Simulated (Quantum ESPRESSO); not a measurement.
**NiPS3: which magnetic order is lowest**

Does NiPS3 prefer parallel or opposed moments?

Method: PBEsol; plane waves with GBRV 1.5 PBEsol potentials, no spin-orbit coupling, in Quantum ESPRESSO 7.5.

**What experiment says.**

For NiPS3, monoclinic layered honeycomb (bulk crystal), “Spin wave Hamiltonian and anomalous scattering in NiPS3” (2023, arxiv:2302.07242) quotes earlier work: moment (static ordered moment per Ni) 1.05 μB [Literature value quoted in discussion; moment reduced by quantum fluctuations].

## (1) The starting structure

It takes space group C2/m (No. 12, monoclinic). Conventional cell: a = 5.820 Å, b = 10.084 Å, c = 6.896 Å, α = 90.00°, β = 106.22°, γ = 90.00°. Nearest to Ni lie 6 S at 2.43 to 2.44 Å. Nearest to P lie 3 S at 2.06 Å and 1 P at 2.18 Å. Nearest to S lie 1 P at 2.06 Å and 2 Ni at 2.43 to 2.44 Å. S has 1 P at 2.06 Å and 2 Ni at 2.44 Å nearest. Farther neighbours and most contacts between anions are not listed.

The cell comes from Materials Project 2023-11-01, a database of computed structures, and need not be the stable phase.

## (2) Run 1, typed as ferro ++

The signs are those of the starting moments on the seeded atoms, the atoms that are given a moment.

Contents of pw.in:

```
&CONTROL
  calculation = 'scf'
  prefix = 'pwscf'
  outdir = './tmp'
  pseudo_dir = './pseudo'
  disk_io = 'nowf'
/
&SYSTEM
  ibrav = 0
  celldm(1) = 8
  nat = 10
  ntyp = 3
  ecutwfc = 40
  ecutrho = 280
  nbnd = 57
  occupations = 'smearing'
  smearing = 'fd'
  degauss = 0.00367493
  nspin = 2
  starting_magnetization(1) = 0.1111
  starting_magnetization(2) = 0
  starting_magnetization(3) = 0
/
&ELECTRONS
  conv_thr = 2d-08
  electron_maxstep = 150
  mixing_beta = 0.3
/
ATOMIC_SPECIES
Ni     58.6934 ni_pbesol_v1.4.uspp.F.UPF
P      30.9738 p_pbesol_v1.5.uspp.F.UPF
S      32.0600 s_pbesol_v1.4.uspp.F.UPF
CELL_PARAMETERS alat
   0.6873347292854   -1.1910048505765    0.0000000000000
   0.6873347292854    1.1910048505765    0.0000000000000
  -0.4550299881378    0.0000000000000    1.5640861566726
ATOMIC_POSITIONS crystal
Ni      0.3331320000    0.6668680000    0.0000000000
Ni      0.6668680000    0.3331320000    0.0000000000
P       0.0552140000    0.0552140000    0.1648810000
P       0.9447860000    0.9447860000    0.8351190000
S       0.0762910000    0.4220480000    0.2292310000
S       0.5779520000    0.9237090000    0.7707690000
S       0.2695210000    0.2695210000    0.7706540000
S       0.7304790000    0.7304790000    0.2293460000
S       0.4220480000    0.0762910000    0.2292310000
S       0.9237090000    0.5779520000    0.7707690000
K_POINTS automatic
4 4 4 0 0 0
```

On the command line:

```
$ OMP_NUM_THREADS=1 mpirun -n 4 pw.x -nk 4 -in pw.in > pw.out
```

The program printed:

```text
Program PWSCF v.7.5 starts

     Message from routine setup:
     using ibrav=0 with symmetry is DISCOURAGED, use correct ibrav instead

     K-points division:     npool     =       4
     Subspace diagonalization in iterative solution of the eigenvalue problem:

     G-vector sticks info
     --------------------
     sticks:   dense  smooth     PW     G-vecs:    dense   smooth      PW
     Sum        2347    1345    421               103791    44835    7719

     Using Slab Decomposition

     bravais-lattice index     =            0
     lattice parameter (alat)  =       8.0000  a.u.
     unit-cell volume          =    1311.1200 (a.u.)^3
     number of atoms/cell      =           10
     number of atomic types    =            3
     number of electrons       =        82.00
     number of Kohn-Sham states=           57
     kinetic-energy cutoff     =      40.0000  Ry
     charge density cutoff     =     280.0000  Ry
     scf convergence threshold =      2.0E-08
     mixing beta               =       0.3000
     number of iterations used =            8  plain     mixing
     Exchange-correlation= SLA  PW   PSX  PSC
                           (   1   4  10   8   0   0   0)

     celldm(1)=   8.000000  celldm(2)=   0.000000  celldm(3)=   0.000000
     celldm(4)=   0.000000  celldm(5)=   0.000000  celldm(6)=   0.000000

     crystal axes: (cart. coord. in units of alat)
               a(1) = (   0.687335  -1.191005   0.000000 )
               a(2) = (   0.687335   1.191005   0.000000 )
               a(3) = (  -0.455030   0.000000   1.564086 )

     reciprocal axes: (cart. coord. in units 2 pi/alat)
               b(1) = (  0.727448 -0.419814  0.211632 )
               b(2) = (  0.727448  0.419814  0.211632 )
               b(3) = ( -0.000000  0.000000  0.639351 )

     PseudoPot. # 1 for Ni read from file:
     ni_pbesol_v1.4.uspp.F.UPF
     Pseudo is Ultrasoft + core correction, Zval = 18.0
     Generated by new atomic code, or converted to UPF format
     Using radial grid of  865 points,  6 beta functions with:
                l(1) =   0
                l(2) =   0
                l(3) =   1
                l(4) =   1
                l(5) =   2
                l(6) =   2
     Q(r) pseudized with 10 coefficients,  rinner =    0.980   0.980   0.980
                                                       0.980   0.980

     PseudoPot. # 2 for P  read from file:
     p_pbesol_v1.5.uspp.F.UPF
     Pseudo is Ultrasoft + core correction, Zval =  5.0
     Generated by new atomic code, or converted to UPF format
     Using radial grid of  903 points,  6 beta functions with:
                l(1) =   0
                l(2) =   0
                l(3) =   1
                l(4) =   1
                l(5) =   2
                l(6) =   2
     Q(r) pseudized with  8 coefficients,  rinner =    1.300   1.300   1.300
                                                       1.300   1.300

     PseudoPot. # 3 for S  read from file:
     s_pbesol_v1.4.uspp.F.UPF
     Pseudo is Ultrasoft + core correction, Zval =  6.0
     Generated by new atomic code, or converted to UPF format
     Using radial grid of  907 points,  6 beta functions with:
                l(1) =   0
                l(2) =   0
                l(3) =   1
                l(4) =   1
                l(5) =   2
                l(6) =   2
     Q(r) pseudized with  8 coefficients,  rinner =    1.300   1.300   1.300
                                                       1.300   1.300

     atomic species   valence    mass     pseudopotential
     Ni               18.00    58.69340     Ni( 1.00)
     P                 5.00    30.97380     P ( 1.00)
     S                 6.00    32.06000     S ( 1.00)

     Starting magnetic structure
     atomic species   magnetization
     Ni              0.111
     P               0.000
     S               0.000

      4 Sym. Ops., with inversion, found

   Cartesian axes

     site n.     atom                  positions (alat units)
         1        Ni     tau(   1) = (   0.6873347   0.3974812   0.0000000  )
         2        Ni     tau(   2) = (   0.6873347  -0.3974812   0.0000000  )
         3        P      tau(   3) = (   0.0008752   0.0000000   0.2578881  )
         4        P      tau(   4) = (   0.9187643  -0.0000000   1.3061981  )
         5        S      tau(   5) = (   0.2382187   0.4117983   0.3585370  )
         6        S      tau(   6) = (   0.6814207   0.4117983   1.2055491  )
         7        S      tau(   7) = (   0.0198316  -0.0000000   1.2053693  )
         8        S      tau(   8) = (   0.8998079  -0.0000000   0.3587169  )
         9        S      tau(   9) = (   0.2382187  -0.4117983   0.3585370  )
        10        S      tau(  10) = (   0.6814207  -0.4117983   1.2055491  )

     number of k points=    24  Fermi-Dirac smearing, width (Ry)=  0.0037
                       cart. coord. in units 2pi/alat
        k(    1) = (   0.0000000   0.0000000   0.0000000), wk =   0.0156250
        k(    2) = (   0.0000000   0.0000000   0.1598377), wk =   0.0312500
        k(    3) = (   0.0000000   0.0000000  -0.3196755), wk =   0.0156250
        k(    4) = (   0.1818619   0.1049534   0.0529080), wk =   0.0625000
        k(    5) = (   0.1818619   0.1049534   0.2127457), wk =   0.0625000
        [... 19 further k-points ...]

     Dense  grid:   103791 G-vectors     FFT dimensions: (  60,  60,  72)

     Smooth grid:    44835 G-vectors     FFT dimensions: (  45,  45,  54)

     Check: negative core charge=   -0.000004
     Generating pointlists ...
     new r_m :   0.2371 (alat units)  1.8970 (a.u.) for type    1
     new r_m :   0.2004 (alat units)  1.6033 (a.u.) for type    2
     new r_m :   0.2004 (alat units)  1.6033 (a.u.) for type    3

     Initial potential from superposition of free atoms

     starting charge      77.9995, renormalised to      82.0000
     Starting wfcs are   58 randomized atomic wfcs

     Self-consistent Calculation

     iteration #  1     ecut=    40.00 Ry     beta= 0.30
     Davidson diagonalization with overlap
     ethr =  1.00E-02,  avg # of iterations =  5.8

     total energy              =    -840.55464713 Ry
     estimated scf accuracy    <      51.70263664 Ry

     total magnetization       =     2.93 Bohr mag/cell
     absolute magnetization    =     3.55 Bohr mag/cell

     iteration #  2     ecut=    40.00 Ry     beta= 0.30
     Davidson diagonalization with overlap
     ethr =  1.00E-02,  avg # of iterations =  3.0

     total energy              =    -861.23909144 Ry
     estimated scf accuracy    <      49.49449824 Ry

     total magnetization       =     0.13 Bohr mag/cell
     absolute magnetization    =     0.33 Bohr mag/cell

     iteration #  3     ecut=    40.00 Ry     beta= 0.30
     Davidson diagonalization with overlap
     ethr =  1.00E-02,  avg # of iterations =  2.0

     total energy              =    -859.79549727 Ry
     estimated scf accuracy    <      12.72509609 Ry

     total magnetization       =     0.24 Bohr mag/cell
     absolute magnetization    =     0.30 Bohr mag/cell

     [... further iterations left out ...]

     iteration # 26     ecut=    40.00 Ry     beta= 0.30
     Davidson diagonalization with overlap
     ethr =  3.42E-09,  avg # of iterations =  1.2

     total energy              =    -861.36514514 Ry
     estimated scf accuracy    <       0.00000031 Ry

     total magnetization       =     1.23 Bohr mag/cell
     absolute magnetization    =     1.30 Bohr mag/cell

     iteration # 27     ecut=    40.00 Ry     beta= 0.30
     Davidson diagonalization with overlap
     ethr =  3.81E-10,  avg # of iterations =  2.2

     total energy              =    -861.36514558 Ry
     estimated scf accuracy    <       0.00000009 Ry

     total magnetization       =     1.23 Bohr mag/cell
     absolute magnetization    =     1.30 Bohr mag/cell

     iteration # 28     ecut=    40.00 Ry     beta= 0.30
     Davidson diagonalization with overlap
     ethr =  1.04E-10,  avg # of iterations =  1.8

     total energy              =    -861.36514584 Ry
     estimated scf accuracy    <       0.00000002 Ry

     total magnetization       =     1.22 Bohr mag/cell
     absolute magnetization    =     1.30 Bohr mag/cell

     iteration # 29     ecut=    40.00 Ry     beta= 0.30
     Davidson diagonalization with overlap
     ethr =  3.03E-11,  avg # of iterations =  2.1

     Magnetic moment per site  (integrated on atomic sphere of radius R)
     atom   1 (R=0.237)  charge= 16.4477  magn=  0.4504
     atom   2 (R=0.237)  charge= 16.4477  magn=  0.4504
     atom   3 (R=0.200)  charge=  2.0903  magn=  0.0026
     atom   4 (R=0.200)  charge=  2.0903  magn=  0.0026
     atom   5 (R=0.200)  charge=  3.0376  magn=  0.0278
     atom   6 (R=0.200)  charge=  3.0376  magn=  0.0278
     atom   7 (R=0.200)  charge=  3.0375  magn=  0.0277
     atom   8 (R=0.200)  charge=  3.0375  magn=  0.0277
     atom   9 (R=0.200)  charge=  3.0376  magn=  0.0278
     atom  10 (R=0.200)  charge=  3.0376  magn=  0.0278

     End of self-consistent calculation

     [... lines left out ...]
     the Fermi energy is     6.8800 ev

!    total energy              =    -861.36514605 Ry
     estimated scf accuracy    <          5.8E-09 Ry
     smearing contrib. (-TS)   =      -0.00462993 Ry
     internal energy E=F+TS    =    -861.36051612 Ry

     The total energy is F=E-TS. E is the sum of the following terms:
     one-electron contribution =    -816.98331559 Ry
     hartree contribution      =     439.80167678 Ry
     xc contribution           =    -132.23825645 Ry
     ewald contribution        =    -351.94062086 Ry

     total magnetization       =     1.22 Bohr mag/cell
     absolute magnetization    =     1.30 Bohr mag/cell

     convergence has been achieved in  29 iterations

=------------------------------------------------------------------------------=
   JOB DONE.
=------------------------------------------------------------------------------=
```

The job ended after 4 min (4 MPI ranks of Arm Neoverse V2, shared host; peak memory 1.1 GiB; 16 min of CPU time).

Spin moment in the atom's sphere by atom:

| atom | spin moment in the atom's sphere (μB) |
| --- | --- |
| Ni1 | 0.450 |
| Ni2 | 0.450 |
| P3 | 0.003 |
| P4 | 0.003 |
| S5 | 0.028 |
| S6 | 0.028 |
| S7 | 0.028 |
| S8 | 0.028 |
| S9 | 0.028 |
| S10 | 0.028 |

This step gave:

| Quantity | Value |
| --- | --- |
| smearing term TS | 0.06299 eV |
| magnetization | 1.224 μB |
| absolute magnetization | 1.301 μB |
| final state | ferromagnetic |

[end of part 1 of 2]

[Logs and program files are shortened in this print: banners, set-up blocks, solver, clock and traceback lines can be left out without a mark of their own.]

[Logs are printed without paths, hosts, clocks, repeated set-up lines and the standing remarks that a program may print on its own settings, such as how far it seeks lower states.]

[Hosts, paths, dates, database ids (printed as entryN), source tags and the programs' standing remarks are cut or masked in the printed files.]

[Where a cell is said to come from a database of computed structures, the database is the Materials Project.]
